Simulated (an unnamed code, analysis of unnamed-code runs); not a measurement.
Computed results, one entry a study. Some values are withheld and marked by numbers in brackets.

**Vibrations at O_i in Na2WO4 (Fd-3m)**

The cell holds 57 atoms: 16 Na, 8 W and 33 O. Its edges and angles: a = 9.109 Å, b = 9.109 Å, c = 9.109 Å, α = 90.0°, β = 90.0°, γ = 90.0°. It derives from Na2WO4 (space group Fd-3m). Nearest the centre at fractional (0.625, 0.398, 0.352): O57 at 0.55 Å, W19 at 1.85 Å, W24 at 1.88 Å, O53 at 2.29 Å, O35 at 2.34 Å, O31 at 2.37 Å, O47 at 2.47 Å, O39 at 2.56 Å. The cell carries charge −2.

| Property | Result |
| --- | --- |
| method | plane-wave PAW DFT, PBEsol; finite-displacement force constants among the atoms nearest to a defect, the others at rest; PAW set soft_1 |
| program | unnamed code |
| settings | cutoff 420 eV, 1×1×1 k-mesh, smearing width 0.01 eV, host energy dense -2208.24 eV/atom, host miss at planned k 0.00293916 eV/atom, planned k 1x1x1 Gamma-centred, sites displaced 12, PAW set soft 1, cell from the host's, relaxed in a run of its own |
| cost | 1 run, 7.5 min in all on 4 threads of Arm Neoverse V1, shared host (the runs of this entry) |
| notes | The cell carries charge −2 in a uniform background. One k-point samples the zone, so gaps and level spacings can miss the band edges. Limits: harmonic modes at zero temperature, the far atoms held, one cell of 57 atoms sampled at the zone centre, and PBEsol’s own bond lengths, which move frequencies by a few per cent. |
| atoms displaced | 12 |
| highest modes | [1] |
| highest mode lies on | 7 O atoms, share 0.99 |

**Question.** What are the withheld values?

[1] highest modes (O_i (6-fold void)): 868, 842, 783, 762 cm⁻¹. The highest mode among the displaced atoms lies at 868 cm⁻¹, with a share of 0.99 on 7 O atoms.

[Hosts, paths, dates, database ids (printed as entryN), source tags and the programs' standing remarks are cut or masked in the printed files.]
